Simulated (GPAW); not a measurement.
# How the form of the self-energy moves the gap of WO3 (Pm-3m)

How much does the gap of WO3 (Pm-3m) depend on the approximation to the self-energy?

Method: LDA and many-body steps on it, plane waves, in GPAW 26.7.0.

### 1. The starting structure

The structure is cubic, space group Pm-3m (No. 221). The conventional cell has a = 3.806 Å, b = 3.806 Å, c = 3.806 Å, α = 90.00°, β = 90.00°, γ = 90.00°. Nearest to W lie 6 O at 1.90 Å. O has 2 W at 1.90 Å nearest. Farther neighbours and most contacts between anions are not listed.

As a file:

```
W O
1.0
     3.80620    0.00000    0.00000
     0.00000    3.80620    0.00000
     0.00000    0.00000    3.80620
W O
1 3
Direct
  0.00000 0.00000 0.00000
  0.00000 0.00000 0.50000
  0.00000 0.50000 0.00000
  0.50000 0.00000 0.00000
```

The cell and positions are those that the Materials Project relaxed with its own functionals (PBE, PBE+U or r2SCAN), kept fixed. Spin-orbit coupling is left out unless a step names it.

### 2. Empty states on the mesh, 4×4×4 mesh, 135 bands

This step: GPAW 26.7.0; DFT, LDA, plane waves, PAW.

The sums over transitions need many empty states on a uniform mesh; this step solves for them.

File run.py:

```python
import json
import numpy as np
from gpaw.mpi import world
from gpaw import GPAW

calc = GPAW('gs.gpw').fixed_density(kpts={'size': (4, 4, 4), 'gamma': True},
    parallel={'domain': 1, 'band': 1},
    txt='nscf.txt')
calc.diagonalize_full_hamiltonian(nbands=135)
calc.write('full.gpw', mode='all')
res = {}
kpts = calc.get_ibz_k_points()
res['kpts'] = kpts
res['eigenvalues'] = [calc.get_eigenvalues(kpt=k) for k in range(len(kpts))]
res['n_electrons'] = calc.get_number_of_electrons()

if world.rank == 0:
    with open('result.json', 'w') as f:
        json.dump(res, f, default=lambda x: x.tolist())
```

Command:

```sh
$ mpirun -n 4 gpaw python run.py
```

Numbers of over 12 decimals in the logs are rounded to 6 here.

Output:

```text
Diagonalizing LCAO Hamiltonian
Converting LCAO to pw mode
convergence criteria:
- Maximum integral of absolute [eigenst]ate change: 4e-08 eV^2 / valence electron
maximum number of iterations: 100

SCF iterations
|iter     |     time |      energy | eigst |  dens |
|iter:   1|  |             | +0.66 |       |
|iter:   2|  |             | -0.72 |       |
|iter:   3|  |             | -1.68 |       |
|iter:   4|  |             | -3.45 |       |
|iter:   5|  |             | -5.02 |       |
|iter:   6|  |             | -6.46 |       |
|iter:   7|  |             | -7.54c|       |
SCF steps: 7
  __  _  _
 | _ |_)|_||  |
 |__||  | ||/\| - 26.7.0

Input parameters:
  mode=PW(ecut=600.0),
  convergence={'density': 1e-06, 'bands': -3},
  gpts=array([24, 24, 24]),
  kpts=MonkhorstPack(size=(4, 4, 4), gamma=True),
  maxiter=100,
  nbands=24,
  occupations=Occupations(name='fermi-dirac', width=0.001, fixmagmom=False),
  parallel={'domain': 1, 'band': 1},
  xc=XC(name='LDA')
Matrix size: 1839x1839
# Writing to full.gpw (mode='all')
  [... matrices ...]

timing:  # [seconds]
  Total: 18.952  # ━━━━━━━━━━━━━━━━━━━━━━━━━━━━━━━━━━━━━━━━━━━━━━━━━━━━━━━━━━
```

Elapsed: 24 s, on 4 MPI ranks of Arm Neoverse V1, shared host; peak memory 1.7 GiB; 97 s of CPU time.

Numbers from this step:

```yaml
gap: 0.4947 eV
k_of_the_valence_top: 0.5, 0.5, 0.5
k_of_the_conduction_bottom: 0, 0, 0
least_direct_gap: 1.568 eV
k_points_computed: 10
lowest_point_of_the_top_converged_band_above_the_valence_top: 87.0131 eV
```

On this mesh the gap is 0.495 eV.

### 3. G0W0, Godby-Needs plasmon pole

G0W0 replaces the xc potential by the self-energy, built once from these orbitals. Only a window of levels is corrected, while the sums run over the empty bands that the input names.

This step: G0W0 with a vertex from the rALDA kernel on LDA, plane waves, PAW.

File run.py:

```python
import json
import numpy as np
from gpaw.mpi import world
from gpaw.response.g0w0 import G0W0

gw = G0W0('full.gpw',
    filename='gw',
    kpts=[0, 9],
    bands=(14, 18),
    ecut=100,
    nbands=125,
    integrate_gamma='WS',
    ppa=True,
    xc='rALDA',
    fxc_mode=None,
    fxc_modes=['GWP', 'GWS', 'GWG'],
    do_GW_too=True)
gw.calculate()
res = {mode: {k: v for k, v in r.items() if k != 'sigma_eskwn'}
       for mode, r in gw.all_results.items()}

if world.rank == 0:
    with open('result.json', 'w') as f:
        json.dump(res, f, default=lambda x: x.tolist())
```

Command:

```sh
$ mpirun -n 4 gpaw python run.py
```

Output:

```text
Using integrator: PointIntegrator
FrequencyGridDescriptor(from 0.000+0.000j to 0.000+27.211j eV, 2 points)
Nonperiodic BCs:  [False False False]
Using integrator: PointIntegrator
FrequencyGridDescriptor(from 0.000+0.000j to 0.000+27.211j eV, 2 points)
Nonperiodic BCs:  [False False False]
  ___  _ _ _
 |   || | | |
 | | || | | |
 |__ ||_____|
 |___|

BZ k-points: Symmetries present (total): 48

  [... matrices ...]
64 k-points: 4 x 4 x 4 Monkhorst-Pack grid + [1/8,1/8,1/8]
10 k-points in the irreducible part of the Brillouin zone
       k-points in crystal coordinates                weights
   0:     0.00000000    0.00000000    0.00000000          1/64
   1:     0.25000000    0.00000000    0.00000000          6/64
   2:     0.25000000    0.25000000    0.00000000         12/64
   3:     0.25000000    0.25000000    0.25000000          8/64
   4:     0.50000000    0.00000000    0.00000000          3/64
   5:     0.50000000    0.25000000    0.00000000         12/64
   6:     0.50000000    0.25000000    0.25000000         12/64
   7:     0.50000000    0.50000000    0.00000000          3/64
   8:     0.50000000    0.50000000    0.25000000          6/64
   9:     0.50000000    0.50000000    0.50000000          1/64

Distributing spins, k-points and bands (1 x 2 x 4) over 4 processes
Number of blocks: 1

Quasi particle states:
k-points (IBZ indices): [0, 9]
Band range: (14, 18)
  [... matrices ...]
Computational parameters:
Plane wave cut-off: 100 eV
Number of bands: 125
Coulomb cutoff: None
Broadening: 0.1 eV

fxc modes: GW, GWG, GWP, GWS
Kernel: rALDA
Using Godby-Needs plasmon-pole approximation:
  Fitting energy: i*E0, E0 = 1.000 Hartree
Summing all q:

Calculating screened Coulomb potential
No Coulomb truncation
FrequencyGridDescriptor(from 0.000+0.000j to 0.000+27.211j eV, 2 points)
Removing empty qpoint cache files...

Calculating chi0 body with:
    Ground state adapter containing:
    Number of spins: 1
    Number of kpoints: 64
    Number of irreducible kpoints: 10
    Number of completely occupied states: 16
    Number of partially occupied states: 16
    Occupied states memory: 3.375 M / cpu

    Linear response parametrization:
    q_c: [0.0, 0.0, 0.0]
    Number of frequency points: 2
    Planewave cutoff: 100.0
    Number of bands: 125
    Number of planewaves: 123
    Broadening (eta): 1e-06
    comm.size: 4
    kncomm.size: 4
    blockcomm.size: 1

    Memory estimate of potentially large arrays:
        chi0_wGG: 0.461700 M / cpu
Integrating chi0 body.

Symmetries of q_c:
    Direct symmetries (Uq -> q): 48
    Indirect symmetries (TUq -> q): 0
In total 48 allowed symmetries.

  [... matrices ...]
10 groups of equivalent kpoints. 84.375% reduction.

Integral kind: response function
Integrating chi0 head and wings.

Symmetries of q_c:
    Direct symmetries (Uq -> q): 48
    Indirect symmetries (TUq -> q): 0
In total 48 allowed symmetries.

  [... matrices ...]
10 groups of equivalent kpoints. 84.375% reduction.

Integral kind: response function wings
Calculating rALDA kernel at 100.0 eV cutoff
q point 0 complete
q point 1 complete
q point 2 complete
q point 3 complete
q point 4 complete
q point 5 complete
q point 6 complete
q point 7 complete
q point 8 complete
q point 9 complete

Calculating chi0 body with:
    Ground state adapter containing:
    Number of spins: 1
[... the further q-points ...]

Results:
f:      Occupation numbers
eps:     KS-eigenvalues [eV]
vxc:     KS vxc [eV]
exx:     Exact exchange [eV]
sigma:   Self-energies [eV]
dsigma:  Self-energy derivatives
Z:       Renormalization factors
qp:      QP-energies [eV]

k-point 0 (0): (0.000, 0.000, 0.000)                GWP
band       f     eps     vxc     exx   sigma  dsigma       Z      qp
                                                                  GWP
  14   1.000   1.694 -21.649 -26.205   4.912  -0.344   0.744   1.959
  15   1.000   1.694 -21.649 -26.205   4.912  -0.344   0.744   1.959
  16   0.000   3.262 -20.539 -15.518  -3.631  -0.247   0.802   4.377
  17   0.000   3.262 -20.539 -15.518  -3.632  -0.247   0.802   4.376
                                                                  GWS
  14   1.000   1.694 -21.649 -26.205   4.738  -0.318   0.759   1.832
  15   1.000   1.694 -21.649 -26.205   4.737  -0.318   0.759   1.832
[...]
GWG
[...]
GW
[...]
k-point 1 (9): (0.500, 0.500, 0.500)                GWP
band       f     eps     vxc     exx   sigma  dsigma       Z      qp
                                                                  GWP
[...]
GWS
[...]
GWG
[...]
GW
[...]
15   1.000   2.767 -21.599 -26.297   5.012  -0.347   0.742   3.000
  16   0.000   8.201 -24.000 -16.924  -4.983  -0.345   0.744   9.757
  17   0.000   8.201 -24.000 -16.924  -4.984  -0.345   0.744   9.757
```

It took 2.6 min on 4 MPI ranks; peak memory 2.8 GiB.

Numbers from this step:

* gap with the vertex in the polarisability: 1.273 eV
* gap with the vertex in the self-energy: 1.657 eV
* gap with the vertex in both: 1.498 eV
* G0W0 gap on the points computed: 1.450 eV
* least direct G0W0 gap on the computed points: 2.596 eV
* Z at the valence top: 0.7423
* Z at the conduction bottom: 0.8071
* starting gap on the mesh: 0.4947 eV
* k of the valence top: 0.5, 0.5, 0.5
* k of the conduction bottom: 0, 0, 0

The gap on the mesh goes from 0.49 eV to 1.45 eV, a correction of +0.95 eV.

### 4. G0W0 with rALDA vertex

run.py: that of step 3 with these lines changed.

```diff
@@ -9,4 +9,4 @@
     bands=(14, 18),
-    ecut=100,
-    nbands=125,
+    ecut=60,
+    nbands=58,
     integrate_gamma='WS',
@@ -14,5 +14,3 @@
     xc='rALDA',
-    fxc_mode=None,
-    fxc_modes=['GWP', 'GWS', 'GWG'],
-    do_GW_too=True)
+    fxc_mode='GWG')
 gw.calculate()
```

Command:

```sh
$ mpirun -n 4 gpaw python run.py
```

Output:

```text
Using integrator: PointIntegrator
FrequencyGridDescriptor(from 0.000+0.000j to 0.000+27.211j eV, 2 points)
Nonperiodic BCs:  [False False False]
Using integrator: PointIntegrator
FrequencyGridDescriptor(from 0.000+0.000j to 0.000+27.211j eV, 2 points)
Nonperiodic BCs:  [False False False]
  ___  _ _ _
 |   || | | |
 | | || | | |
 |__ ||_____|
 |___|

BZ k-points: Symmetries present (total): 48

  [... matrices ...]
64 k-points: 4 x 4 x 4 Monkhorst-Pack grid + [1/8,1/8,1/8]
10 k-points in the irreducible part of the Brillouin zone
       k-points in crystal coordinates                weights
   0:     0.00000000    0.00000000    0.00000000          1/64
   1:     0.25000000    0.00000000    0.00000000          6/64
   2:     0.25000000    0.25000000    0.00000000         12/64
[...]
8:     0.50000000    0.50000000    0.25000000          6/64
   9:     0.50000000    0.50000000    0.50000000          1/64

Distributing spins, k-points and bands (1 x 2 x 4) over 4 processes
Number of blocks: 1

Quasi particle states:
k-points (IBZ indices): [0, 9]
Band range: (14, 18)
  [... matrices ...]
Computational parameters:
Plane wave cut-off: 60 eV
Number of bands: 58
Coulomb cutoff: None
Broadening: 0.1 eV

fxc modes: GWG
Kernel: rALDA
Using Godby-Needs plasmon-pole approximation:
  Fitting energy: i*E0, E0 = 1.000 Hartree
Summing all q:

Calculating screened Coulomb potential
No Coulomb truncation
FrequencyGridDescriptor(from 0.000+0.000j to 0.000+27.211j eV, 2 points)
Removing empty qpoint cache files...

Calculating chi0 body with:
    Ground state adapter containing:
    Number of spins: 1
    Number of kpoints: 64
    Number of irreducible kpoints: 10
    Number of completely occupied states: 16
    Number of partially occupied states: 16
[...]
Linear response parametrization:
    q_c: [0.0, 0.0, 0.0]
    Number of frequency points: 2
    Planewave cutoff: 60.0
    Number of bands: 58
    Number of planewaves: 57
    Broadening (eta): 1e-06
    comm.size: 4
    kncomm.size: 4
    blockcomm.size: 1

    Memory estimate of potentially large arrays:
        chi0_wGG: 0.099152 M / cpu
Integrating chi0 body.

Symmetries of q_c:
    Direct symmetries (Uq -> q): 48
    Indirect symmetries (TUq -> q): 0
In total 48 allowed symmetries.

  [... matrices ...]
10 groups of equivalent kpoints. 84.375% reduction.

Integral kind: response function
Integrating chi0 head and wings.

Symmetries of q_c:
    Direct symmetries (Uq -> q): 48
    Indirect symmetries (TUq -> q): 0
In total 48 allowed symmetries.

  [... matrices ...]
10 groups of equivalent kpoints. 84.375% reduction.

Integral kind: response function wings
Calculating rALDA kernel at 60.0 eV cutoff
q point 0 complete
q point 1 complete
q point 2 complete
[...]
q point 8 complete
q point 9 complete

Calculating chi0 body with:
    Ground state adapter containing:
    Number of spins: 1
[... the further q-points ...]

Results:
f:      Occupation numbers
eps:     KS-eigenvalues [eV]
vxc:     KS vxc [eV]
exx:     Exact exchange [eV]
sigma:   Self-energies [eV]
dsigma:  Self-energy derivatives
Z:       Renormalization factors
qp:      QP-energies [eV]

k-point 0 (0): (0.000, 0.000, 0.000)                GWG
band       f     eps     vxc     exx   sigma  dsigma       Z      qp
                                                                  GWG
  14   1.000   1.694 -21.649 -26.205   5.100  -0.330   0.752   2.103
  15   1.000   1.694 -21.649 -26.205   5.100  -0.330   0.752   2.103
  16   0.000   3.262 -20.539 -15.518  -3.176  -0.233   0.811   4.759
[...]
k-point 1 (9): (0.500, 0.500, 0.500)                GWG
band       f     eps     vxc     exx   sigma  dsigma       Z      qp
                                                                  GWG
[...]
16   0.000   8.201 -24.000 -16.924  -4.686  -0.426   0.701   9.876
  17   0.000   8.201 -24.000 -16.924  -4.687  -0.426   0.701   9.876
```

Run time: 40 s. Hardware: 4 MPI ranks; peak memory 1.6 GiB.

This step gave:

```yaml
quasiparticle_gap_on_the_points_computed: 1.540 eV
least_direct_quasiparticle_gap_on_the_computed_points: 2.656 eV
z_at_the_valence_top: 0.7449
z_at_the_conduction_bottom: 0.8113
starting_gap_on_the_mesh: 0.4947 eV
k_of_the_valence_top: 0.5, 0.5, 0.5
k_of_the_conduction_bottom: 0, 0, 0
```

Against G0W0 in GPAW (4×4×4 mesh, 125 bands, screening to 100 eV, Godby-Needs plasmon pole), the gap moves by +0.090 eV.

### 5. The runs together

Times are wall times on 4 MPI ranks of Arm Neoverse V1, shared host, good to a factor of about two.

| run | mesh | bands | screening cutoff (eV) | DFT gap (eV) | gap on the mesh (eV) | direct (eV) | time |
| --- | --- | --- | --- | --- | --- | --- | --- |
| G0W0, Godby-Needs plasmon pole | 4×4×4 | 125 | 100 | 0.495 | 1.450 | 2.596 | 2.6 min |
| G0W0 with rALDA vertex | 4×4×4 | 58 | 60 | 0.495 | 1.540 | 2.656 | 40 s |

### 6. What came out

| Property | Result |
| --- | --- |
| G0W0, Godby-Needs plasmon pole | 1.450 eV |
| G0W0 with rALDA vertex | 1.540 eV |
| known limits | not at the basis limit; no spin-orbit coupling; coarse k mesh |

What this shows: G0W0 with rALDA vertex: +0.090 eV against G0W0, Godby-Needs plasmon pole, at other bands or cutoff, so not like for like. With the rALDA kernel as a vertex the gap is 1.27 eV (in the polarisability), 1.66 eV (in the self-energy) and 1.50 eV (in both), against 1.45 eV without. Bands and cutoff are finite, so the gap is not at the basis limit. The miss can reach some tenths of an eV and take either sign; the mesh is an error of its own. These stock PAW sets were not made for GW; the filled d or f shell of W lies in the frozen core, which bears on start and correction. In the G0W0 runs levels were corrected at 2 k points alone, so a gap called «on the mesh» is the least over those, and an edge elsewhere would be missed. The 4×4×4 mesh is coarse for this cell, which bears on the long-range parts of exchange and screening. The many-body steps are scalar-relativistic: spin-orbit coupling is not in them.

[Paths, hosts, dates, memory and timing lines, banners, echoed tables and standing remarks are left out of the program output.]

[Logs are printed without paths, hosts, clocks, repeated set-up lines and the standing remarks that a program may print on its own settings, such as how far it seeks lower states.]

[Runs of the session that timed out or met a known fault of the program may be left out.]

[Hosts, paths, dates, database ids (printed as entryN), source tags and the programs' standing remarks are cut or masked in the printed files.]
